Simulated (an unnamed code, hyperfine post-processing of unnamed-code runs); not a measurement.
# Hyperfine shifts in Li2NiPO4F from spin-polarised DFT, part 2 of 2

Aim: the shifts that the unpaired electrons of Ni give to the NMR lines of 7Li, 31P and 19F in Li2NiPO4F at 320 K.

DFT, PBEsol+U, plane-wave PAW, default files, collinear spin, scalar-relativistic.

So far. Step 2 (The ferromagnetic state): Spin density in the bc plane at fractional x = 0.119, with atoms of F and O and Li within 0.2 Å of it.

**3. One ion reversed at a time**

Above the ordering point the moments are not free: their couplings set the Weiss constant, which scales every shift. Reversing one ion measures these couplings, and shows at once how much of each shift that ion sends.

Input file input.yaml:

```yaml
crystal:
  lattice:
    - [5.308006, 0.0, 0.0]
    - [-0.43681, 5.325741, 0.0]
    - [-2.303856, -2.364901, 6.599833]
  atoms:
    - { symbol: Ni, position: [1.0003734418, 0.9987536591, 0.5112210558], spin: -1.7 }
    - { symbol: Ni, position: [1.0030921793, -0.0007111039, 0.0165221281], spin: 1.7 }
    - { symbol: P, position: [0.3505677512, 0.6448078852, 0.7702436464] }
    - { symbol: P, position: [0.6563115816, 0.3607026599, 0.2641636252] }
    - { symbol: F, position: [0.1329339836, 0.8887073139, 0.2703585387] }
    - { symbol: F, position: [0.8586495089, 0.1181153563, 0.7589494189] }
    - { symbol: O, position: [0.6517868803, 0.7159132703, 0.9072748328] }
    - { symbol: O, position: [0.7031176671, 0.6579823499, 0.3938047702] }
    - { symbol: O, position: [0.3623372072, 0.2730489861, 0.1057974596] }
    - { symbol: O, position: [0.8437383164, 0.3126557297, 0.1371136954] }
    - { symbol: O, position: [0.1469441815, 0.676871267, 0.8848217491] }
    - { symbol: O, position: [0.3067231064, 0.3439256489, 0.6460993703] }
    - { symbol: O, position: [0.7062155582, 0.1972925018, 0.4105027471] }
    - { symbol: O, position: [0.3064749929, 0.8352494663, 0.6438679442] }
    - { symbol: Li, position: [0.7854593507, 0.4545391906, 0.6934070307] }
    - { symbol: Li, position: [0.4850586365, 0.923071842, 0.4611907482] }
    - { symbol: Li, position: [0.5087260114, 0.1943759284, 0.8638046698] }
    - { symbol: Li, position: [0.1193716449, 0.5363330486, 0.1022685696] }
magnetization:
  spin_polarized: true
kpoints:
  mp_grid: { grid: [5, 5, 4] }
scf:
  lower_state_search: "off"
  occupations: { method: fermi_dirac, width: 0.02 }
hamiltonian:
  xc: pbesol
  hubbard: [{ species: Ni, l: d, u_eff: 5 }]
output:
  efg:
    contact_densities: true
    quadrupole_moments_barn: { Ni: 0.162, O: -0.02558, Li: -0.0401 }
  forces: false
```

Run with:

```
$ dft run input.yaml --threads 4 --pin off --max-ram 16384MiB --backend cpu --events-out ev --progress --plain --runs-dir out
```

The program printed:

```text
[a pick of lines, long numbers rounded; other set-up, energy and force rows are left out]
[...]
atom   1  Ni V_zz =    +4.612130   η = 0.6982   by run symmetry: allowed   C_q = +18.0664 MHz
[...]
atom   2  Ni V_zz =    +4.097750   η = 0.7031   by run symmetry: allowed   C_q = +16.0515 MHz
[...]
atom   3  P  V_zz =    +1.135310   η = 0.2532   by run symmetry: allowed
[...]
atom   4  P  V_zz =    +0.592152   η = 0.9271   by run symmetry: allowed
[...]
atom   5  F  V_zz =    +6.678608   η = 0.9020   by run symmetry: allowed
[...]
atom   6  F  V_zz =    -5.893341   η = 0.8001   by run symmetry: allowed
[...]
atom   7  O  V_zz =    +9.347480   η = 0.1322   by run symmetry: allowed   C_q = -5.7816 MHz
[...]
atom   8  O  V_zz =    +9.828284   η = 0.3163   by run symmetry: allowed   C_q = -6.0790 MHz
[...]
atom   9  O  V_zz =    +9.679075   η = 0.1570   by run symmetry: allowed   C_q = -5.9867 MHz
[...]
atom  10  O  V_zz =    +9.637414   η = 0.2188   by run symmetry: allowed   C_q = -5.9609 MHz
[...]
atom  11  O  V_zz =    +9.158922   η = 0.1667   by run symmetry: allowed   C_q = -5.6650 MHz
[...]
atom  12  O  V_zz =    +9.217384   η = 0.1964   by run symmetry: allowed   C_q = -5.7012 MHz
[...]
atom  13  O  V_zz =    +9.584494   η = 0.3004   by run symmetry: allowed   C_q = -5.9282 MHz
[...]
atom  14  O  V_zz =    +9.439537   η = 0.0602   by run symmetry: allowed   C_q = -5.8386 MHz
[...]
atom  15  Li V_zz =    -0.191741   η = 0.4910   by run symmetry: allowed   C_q = +0.1859 MHz
[...]
atom  16  Li V_zz =    -0.134731   η = 0.9968   by run symmetry: allowed   C_q = +0.1306 MHz
[...]
atom  17  Li V_zz =    -0.136709   η = 0.5554   by run symmetry: allowed   C_q = +0.1326 MHz
[...]
atom  18  Li V_zz =    +0.207923   η = 0.4687   by run symmetry: allowed   C_q = -0.2016 MHz
[...]
Occupation matrices written to <dir>
```

Elapsed: 64 s, on 4 threads of Intel Xeon Platinum 8488C (Sapphire Rapids), shared host; peak memory 1.6 GiB.

The parallel state has -19999.6122 eV at zero smearing. Each flip reverses one ion with all its periodic images. It gives an energy and, by half the change of the contact field, the share of that set of ions in each shift at 320 K (ppm; atoms of one site can get unlike shares):

| atom reversed | energy (eV) | change (meV) | Li(1) | Li(2) | Li(3) | Li(4) | P(1) | P(2) | F(1) |
| --- | --- | --- | --- | --- | --- | --- | --- | --- | --- |
| Ni1 | -19999.6226 | -10.4 | -28 | -51 | 0.2 | 31 | 2590 | 2620 | 7660 |
| Ni2 | -19999.6226 | -10.4 | 8.6 | 51 | -30 | -45 | 2960 | 2870 | 7840 |

In mean-field theory Θ = ΔE (S + 1) / (6 S k_B), as a plain mean over the flips, not weighted by how often each ion occurs: Θ = -40 K. Couplings between an ion and its own images are missing, but in this cell they lie beyond the nearest magnetic neighbours. Θ = 0 is used for the shifts.

**4. The ladder of functionals**

Spin transfer to the ligands hangs on how far the functional delocalises the open shell, so other levels show how much the fields depend on it.

Contact fields (T) with all moments parallel; times on 4 threads of Intel Xeon Platinum 8488C (Sapphire Rapids), shared host. Each level takes the cutoff that its files ask for.

| level | moment (μB) | time | Li(1) | Li(2) | Li(3) | Li(4) | P(1) | P(2) |
| --- | --- | --- | --- | --- | --- | --- | --- | --- |
| PBEsol +U Ni 5 eV | 4.00 | 65 s | -0.00688 | -2.7e-4 | -0.0108 | -0.00516 | 1.98 | 1.96 |
| r2SCAN +U Ni 1 eV | 4.00 | 94 s | -0.0151 | -0.00628 | -0.0188 | -0.0127 | 2.05 | 2.03 |
| LDA +U Ni 4 eV | 4.00 | 60 s | -0.0134 | -0.00398 | -0.0169 | -0.00923 | 1.98 | 1.96 |

**5. Shifts at temperature**

The shift is δ = B · g μB (S + 1) / (3 k_B (T − Θ)) with g = 2; at 320 K and Θ = 0 K one tesla gives 2799 ppm. The anisotropy is a sum over point dipoles on the Ni ions, scaled alike; on atoms bound to Ni, spin in their own p shell adds an anisotropy that this leaves out.

| site | nucleus | δ_iso (ppm) | with the calculated Θ | reduced anisotropy (ppm) | asymmetry |
| --- | --- | --- | --- | --- | --- |
| Li(1) | 7Li | -19 | -17 | 481 | 0.08 |
| Li(2) | 7Li | -0.8 | -0.7 | 899 | 0.30 |
| Li(3) | 7Li | -30 | -27 | 514 | 0.23 |
| Li(4) | 7Li | -14 | -13 | 779 | 0.26 |
| P(1) | 31P | 5550 | 4930 | -190 | 0.12 |
| P(2) | 31P | 5490 | 4880 | -204 | 0.27 |
| F(1) | 19F | 15500 | 13800 | 1540 | 0.48 |
| F(2) | 19F | 13600 | 12000 | 1320 | 0.55 |
| O(1) | 17O | 12100 | 10700 | 1090 | 0.01 |
| O(2) | 17O | 11100 | 9900 | 1090 | 0.02 |
| O(3) | 17O | 10700 | 9490 | 1050 | 0.01 |
| O(4) | 17O | 9910 | 8800 | 1170 | 0.14 |
| O(5) | 17O | 9280 | 8240 | 1160 | 0.16 |
| O(6) | 17O | 11000 | 9780 | 1030 | 0.02 |
| O(7) | 17O | 9520 | 8450 | 1140 | 0.07 |

The reduced anisotropy is δ_zz − δ_iso, with zz the principal value farthest from δ_iso. The Weiss constant adds its own doubt: exchange couplings from semilocal functionals with a U can miss even their sign, and a Θ lower by 100 K would lower every shift by 24 %.

7Li MAS at 7.05 T (116.7 MHz), 30 kHz, 320 K; contact and dipolar shift alone, no orbital or quadrupolar part; lines under 1.5 % of the strongest are left out. NMR lines, with heights relative to the strongest:

| position (ppm) | label | intensity |
| --- | --- | --- |
| -785.9 | Li(4) -3 | 1.9 |
| -772.2 | Li(2) -3 | 3.1 |
| -544.6 | Li(3) -2 | 3.5 |
| -533.6 | Li(1) -2 | 2.7 |
| -528.7 | Li(4) -2 | 12 |
| -515.1 | Li(2) -2 | 18 |
| -287.4 | Li(3) -1 | 39 |
| -276.4 | Li(1) -1 | 35 |
| -271.6 | Li(4) -1 | 58 |
| -257.9 | Li(2) -1 | 58 |
| -30.3 | Li(3) centre | 92 |
| -19.3 | Li(1) centre | 100 |
| -14.4 | Li(4) centre | 46 |
| -0.8 | Li(2) centre | 34 |
| 226.9 | Li(3) +1 | 22 |
| 237.9 | Li(1) +1 | 20 |
| 242.7 | Li(4) +1 | 22 |
| 256.4 | Li(2) +1 | 19 |
| 484.0 | Li(3) +2 | 10 |
| 495.0 | Li(1) +2 | 9.2 |
| 499.9 | Li(4) +2 | 21 |
| 513.5 | Li(2) +2 | 24 |
| 757.0 | Li(4) +3 | 5.5 |
| 770.7 | Li(2) +3 | 8.4 |
| 1014.2 | Li(4) +4 | 1.5 |
| 1027.8 | Li(2) +4 | 2.8 |

31P MAS at 7.05 T (121.6 MHz), 30 kHz, 320 K; contact and dipolar shift alone, no orbital or quadrupolar part; lines under 1.5 % of the strongest are left out. NMR lines, with heights relative to the strongest:

| position (ppm) | label | intensity |
| --- | --- | --- |
| 5244.4 | P(2) -1 | 4.2 |
| 5306.3 | P(1) -1 | 3.6 |
| 5491.1 | P(2) centre | 98 |
| 5552.9 | P(1) centre | 100 |
| 5737.8 | P(2) +1 | 5.3 |
| 5799.6 | P(1) +1 | 4.5 |

**6. A run that failed**

One trial run was spoilt on purpose (fixed occupations whatever the gap).

input.yaml: that of step 3 with these lines changed.

```diff
@@ -6,4 +6,4 @@
   atoms:
-    - { symbol: Ni, position: [1.0003734418, 0.9987536591, 0.5112210558], spin: -1.7 }
-    - { symbol: Ni, position: [1.0030921793, -0.0007111039, 0.0165221281], spin: 1.7 }
+    - { symbol: Ni, position: [1.0003734418, 0.9987536591, 0.5112210558], spin: 2.0 }
+    - { symbol: Ni, position: [1.0030921793, -0.0007111039, 0.0165221281], spin: 2.0 }
     - { symbol: P, position: [0.3505677512, 0.6448078852, 0.7702436464] }
@@ -30,3 +30,4 @@
   lower_state_search: "off"
-  occupations: { method: fermi_dirac, width: 0.02 }
+  occupations: { method: fixed }
+  max_iter: 75
 hamiltonian:
@@ -38,2 +39,2 @@
     quadrupole_moments_barn: { Ni: 0.162, O: -0.02558, Li: -0.0401 }
-  forces: false
+  forces: true
```

The program printed:

```text
Error: inconsistent input (scf.occupations.method, magnetization): a σ = 0 step fill (method: fixed, or a smearing width below the step floor) with no hard lock on the total moment puts the same N_el/2 bands in each spin channel, which gives a total moment of zero, but the starting moments sum to +4.0000 μB; make the starting moments (crystal.atoms[].spin / magnetization.per_species / magnetization.initial_magnetization) sum to zero, or set magnetization.spin_locking.lock_magnetization: hard with an even integer magnetization.initial_magnetization, or use a smearing method with a finite width, such as fermi_dirac
```

The job ended after 0.11 s (4 threads; peak memory 0.11 GiB).

The program refused it. It gives no fields.

**7. Results**

```yaml
spin_of_ni: 1.00
weiss_constant_mean_field_rough_not_used: -40 K
7li_contact_shift_at_320_k_theta_0_k: -19, -0.8, -30, -14 ppm
31p_contact_shift_at_320_k_theta_0_k: 5550, 5490 ppm
19f_contact_shift_at_320_k_theta_0_k: 15500, 13600 ppm
17o_contact_shift_at_320_k_theta_0_k: 12100, 11100, 10700, 9910, 9280, 11000, 9520 ppm
```

In words: At 320 K the Ni moments shift 7Li on Li(1) by -19 ppm, 7Li on Li(2) by -0.8 ppm, 7Li on Li(3) by -30 ppm, 7Li on Li(4) by -14 ppm, 31P on P(1) by 5550 ppm and 31P on P(2) by 5490 ppm, scaled with a pure Curie law. No measured Weiss constant is at hand, and the one from single flips is too rough to scale with, so the shifts are given for a pure Curie law; each 30 K of Θ would move them by about 9 %. The calculated Θ of -40 K would multiply them by 0.89. Over the levels shown that keep the moment, the field at Li(1) runs from -0.0151 T (r2SCAN +U Ni 1 eV) to -0.00688 T (PBEsol +U Ni 5 eV). The shift of Li(1), Li(3) and Li(4) is negative: the spin density at the nucleus is opposite to the Ni moments, the mark of spin polarisation outweighing delocalisation. All this holds only well above the ordering temperature and the strongest exchange, neither of which is computed. The orbital (chemical) shift and the pseudocontact shift from g anisotropy are not included. g = 2 is used; Ni²⁺ has g near 2.2, which would raise the shifts by about a tenth. For anions bound to the magnetic ion the point-dipole anisotropy lacks the spin in their own p orbitals, and their lines are broad and relax fast. The dipole sum is for a spherical crystallite; bulk susceptibility, which broadens real lines, and quadrupolar couplings are left out.

[Logs are printed without paths, hosts, clocks, repeated set-up lines and the standing remarks that a program may print on its own settings, such as how far it seeks lower states.]

[Hosts, paths, dates, database ids (printed as entryN), source tags and the programs' standing remarks are cut or masked in the printed files.]
